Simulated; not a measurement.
## TiO2 (Pbcn):Ti_i (4-fold void), thermodynamic levels from a 96-atom cell

Wanted: the transition levels of a self-interstitial in TiO2 (Pbcn), from a cell of 96 host atoms with 1 Ti put in.

Main program and level: unnamed code; place-levels on r2SCAN runs: charge-transition levels and formation energies with image-charge correction and potential alignment at the atomic sites; PAW set soft_1.

## (1) The starting structure

The cell holds 97 atoms: 33 Ti and 64 O. Its edges and angles: a = 9.092 Å, b = 11.028 Å, c = 9.789 Å, α = 90.0°, β = 90.0°, γ = 90.0°. It derives from TiO2 (space group Pbcn). Nearest the centre at fractional (0.312, 0.062, 0.378): Ti97 at 0.00 Å, O23 at 1.72 Å, O31 at 1.72 Å, O9 at 1.73 Å, Ti52 at 1.73 Å, O12 at 2.29 Å, O30 at 2.38 Å, O10 at 2.44 Å.

Known beforehand: the electronic dielectric constant, (8.12, 6.56, 7.66), and the static one, (96.87, 32.60, 88.33), computed on the host (DFPT, PBEsol, on the r2SCAN cell), and a cell off the functional's own equilibrium shifts the ionic part.

The cell's shortest repeat is 9.1 Å.

## (2) The runs of each charge state

A transition level is the Fermi level at which two charge states cost the same, so each charge needs its own total energy, at its own relaxed structure.

Each atom starts 0.05 Å or so off its site in a random direction. Forces are taken at one point at (¼, ¼, ¼). The cell holds 1 electron fewer than the neutral one, with a uniform background that keeps it neutral on the whole. The electron count is odd, so at least one spin is unpaired; this run locks the moment at 1 μB.

The sampling was tested on the host first: at the k-points planned (1x1x1 shifted 0.25 0.25 0.25) its energy lies 0.000 eV an atom from the dense-mesh value, under the bound of 0.02 eV set for this test; that bounds the host's error, not the defect's.

One of the inputs; charge, spin and start change from state to state.

Contents of qp1_M1.relax/input.yaml:

```yaml
crystal:
  lattice:
    - [9.09219236, 0.0, 0.0]
    - [0.0, 11.02767219, 0.0]
    - [0.0, 0.0, 9.78926936]
  atoms:
    - { symbol: Ti, position: [0.25, 0.33790918, 0.375] }
    - { symbol: Ti, position: [0.0, 0.41209082, 0.125] }
    - { symbol: Ti, position: [0.25, 0.16209082, 0.125] }
    - { symbol: Ti, position: [0.0, 0.08790918, 0.375] }
[... 4 atom lines left out ...]
    - { symbol: O, position: [0.36443544, 0.19091944, 0.29041664] }
    - { symbol: O, position: [0.11443544, 0.05908056, 0.20958336] }
    - { symbol: O, position: [0.38556456, 0.05908056, 0.04041664] }
    - { symbol: O, position: [0.13556456, 0.19091944, 0.45958336] }
[... 2 atom lines left out ...]
    - { symbol: Ti, position: [0.25, 0.16209082, 0.625] }
[... 1 atom line left out ...]
    - { symbol: O, position: [0.36443544, 0.30908056, 0.54041664] }
[... 5 atom lines left out ...]
    - { symbol: O, position: [0.38556456, 0.05908056, 0.54041664] }
[... 1 atom line left out ...]
    - { symbol: Ti, position: [0.25, 0.83790918, 0.375] }
[... 4 atom lines left out ...]
    - { symbol: O, position: [0.11443544, 0.94091944, 0.45958336] }
    - { symbol: O, position: [0.38556456, 0.94091944, 0.29041664] }
[... 9 atom lines left out ...]
    - { symbol: O, position: [0.36443544, 0.80908056, 0.54041664] }
[... 10 atom lines left out ...]
    - { symbol: Ti, position: [0.5, 0.08790918, 0.375] }
[... 5 atom lines left out ...]
    - { symbol: O, position: [0.61443544, 0.05908056, 0.20958336] }
[... 1 atom line left out ...]
    - { symbol: O, position: [0.63556456, 0.19091944, 0.45958336] }
[... 17 atom lines left out ...]
    - { symbol: O, position: [0.61443544, 0.94091944, 0.45958336] }
[... 7 atom lines left out ...]
    - { symbol: Ti, position: [0.5, 0.91209082, 0.625] }
[... 10 atom lines left out ...]
    - { symbol: Ti, position: [0.312369, 0.062218, 0.378465] }
  host:
    repeats: [2, 2, 2]
    atoms:
      - { symbol: Ti, position: [0.5, 0.67581836, 0.75] }
      - { symbol: Ti, position: [0.0, 0.82418164, 0.25] }
      # ... 10 more atoms of the perfect host
total_charge: 1
basis:
  ecutwfc: 500
  xc_grid: 2
hamiltonian:
  xc: r2scan
  pseudopotentials: { kind: paw, paw: { folder: soft_1 } }
kpoints:
  mp_grid: { grid: [1, 1, 1], shift: [0.25, 0.25, 0.25] }
magnetization:
  spin_polarized: true
  initial_magnetization: 1
  spin_locking: { lock_magnetization: hard }
scf:
  occupations: { method: fixed }
  max_iter: 60
output:
  forces: true
  charged_corrections:
    epsilon: [8.12, 6.56, 7.66]
    static_epsilon: [96.87, 32.6, 88.33]
    defect_position: [0.312369, 0.062218, 0.378465]
relax:
  f_tol: 0.02
  max_steps: 80
  random_displacement: { amplitude: 0.05, seed: 9600 }
checkpoint:
  write: "../qp1_M1.relax.run"
  compress: false
  write_wavefunctions: true
  write_every: 100000
```

Started as:

```console
> dft run input.yaml --threads 5 --pin off --max-ram 37683MiB --backend cuda --events-out ev --progress --plain --runs-dir out
```

Defect states can disperse in a cell of this size, so the energy is taken again at a 2×2×2 shifted mesh, on the relaxed structure.

The run of this state that the levels use, under r2SCAN:

Contents of qp1_M1.point/input.yaml:

```yaml
crystal:
  checkpoint: "../qp1_M1.relax.run"
  host: checkpoint
total_charge: 1
basis:
  ecutwfc: 500
  xc_grid: 2
hamiltonian:
  xc: r2scan
  pseudopotentials: { kind: paw, paw: { folder: soft_1 } }
kpoints:
  mp_grid: { grid: [2, 2, 2], shift: [0.5, 0.5, 0.5] }
magnetization:
  spin_polarized: true
  initial_magnetization: 1
  spin_locking: { lock_magnetization: hard }
scf:
  occupations: { method: fermi_dirac, width: 0.01 }
  max_iter: 60
output:
  forces: true
  eigenvalues: true
  charged_corrections:
    epsilon: [8.12, 6.56, 7.66]
    static_epsilon: [96.87, 32.6, 88.33]
    defect_position: [0.312369, 0.062218, 0.378465]
  eigenstates: { localisation: true }
  populations: true
  efg: {}
  band_densities: [{ bands: [v1, v1] }, { bands: [c1, c1] }]
  write_density: true
  write_potential: true
  volumetric_format: npy
  elf: true
checkpoint:
  read: "../qp1_M1.relax.run"
  write: "../qp1_M1.point.run"
  compress: false
  write_wavefunctions: false
  write_every: 100000
```

Relaxations under r2SCAN at one point at (¼, ¼, ¼); times on 1 × NVIDIA H100 80GB HBM3 with 5 threads of AMD EPYC 7R13 (Zen 3), shared host:

```csv
charge,moment (μB),occupations,outcome,steps,largest displacement against the far atoms (Å),time
0,0,fixed,converged,8,0.58,16 s
+1,1,fixed,converged,11,0.58,33 s
+2,0,fixed,converged,8,0.57,15 s
+3,1,fixed,converged,8,0.58,22 s
+4,0,fixed,converged,7,0.59,14 s
0,2,fixed,converged,13,0.57,35 s
+2,2,fixed,converged,8,0.58,22 s
```

Single points under r2SCAN at a 2×2×2 shifted mesh; times on 1 × NVIDIA H100 80GB HBM3 with 5 threads of AMD EPYC 7R13 (Zen 3), shared host:

```csv
charge,moment (μB),occupations,outcome,time
0,0,fermi-dirac,converged,10 s
+1,1,fermi-dirac,converged,34 s
+2,0,fermi-dirac,converged,9.9 s
+3,1,fermi-dirac,converged,30 s
+4,0,fermi-dirac,converged,10 s
0,2,fermi-dirac,converged,33 s
+2,2,fermi-dirac,converged,31 s
```

Distances (Å) from Ti97 to the nearest atoms after relaxation with r2SCAN:

```csv
charge,moment (μB),1.,2.,3.,4.,5.,6.
0,0,O 1.96,O 1.96,O 1.99,O 1.99,O 1.99,O 2.00
0,2,O 1.97,O 1.97,O 1.97,O 1.98,O 2.00,O 2.00
+1,1,O 1.96,O 1.96,O 1.98,O 1.98,O 1.99,O 2.00
+2,0,O 1.95,O 1.95,O 1.96,O 1.96,O 1.98,O 1.99
+2,2,O 1.93,O 1.93,O 1.97,O 1.98,O 1.98,O 1.98
+3,1,O 1.93,O 1.94,O 1.95,O 1.95,O 1.96,O 1.96
+4,0,O 1.88,O 1.88,O 1.94,O 1.94,O 1.95,O 1.95
```

(Part 1 of 2 ends here.)

[Logs are printed without paths, hosts, clocks, repeated set-up lines and the standing remarks that a program may print on its own settings, such as how far it seeks lower states.]

[Hosts, paths, dates, database ids (printed as entryN), source tags and the programs' standing remarks are cut or masked in the printed files.]

[Where a table of states has a column of steps, it counts the stored structures, which are thinned; the runs took as many ionic steps or more.]

[A defect's name tells the site on which it was built; relaxed atoms can leave that site.]

[For some hosts the program warned that the k-mesh of the response run may be too coarse for force constants and the static dielectric constant; such warnings are not shown here.]
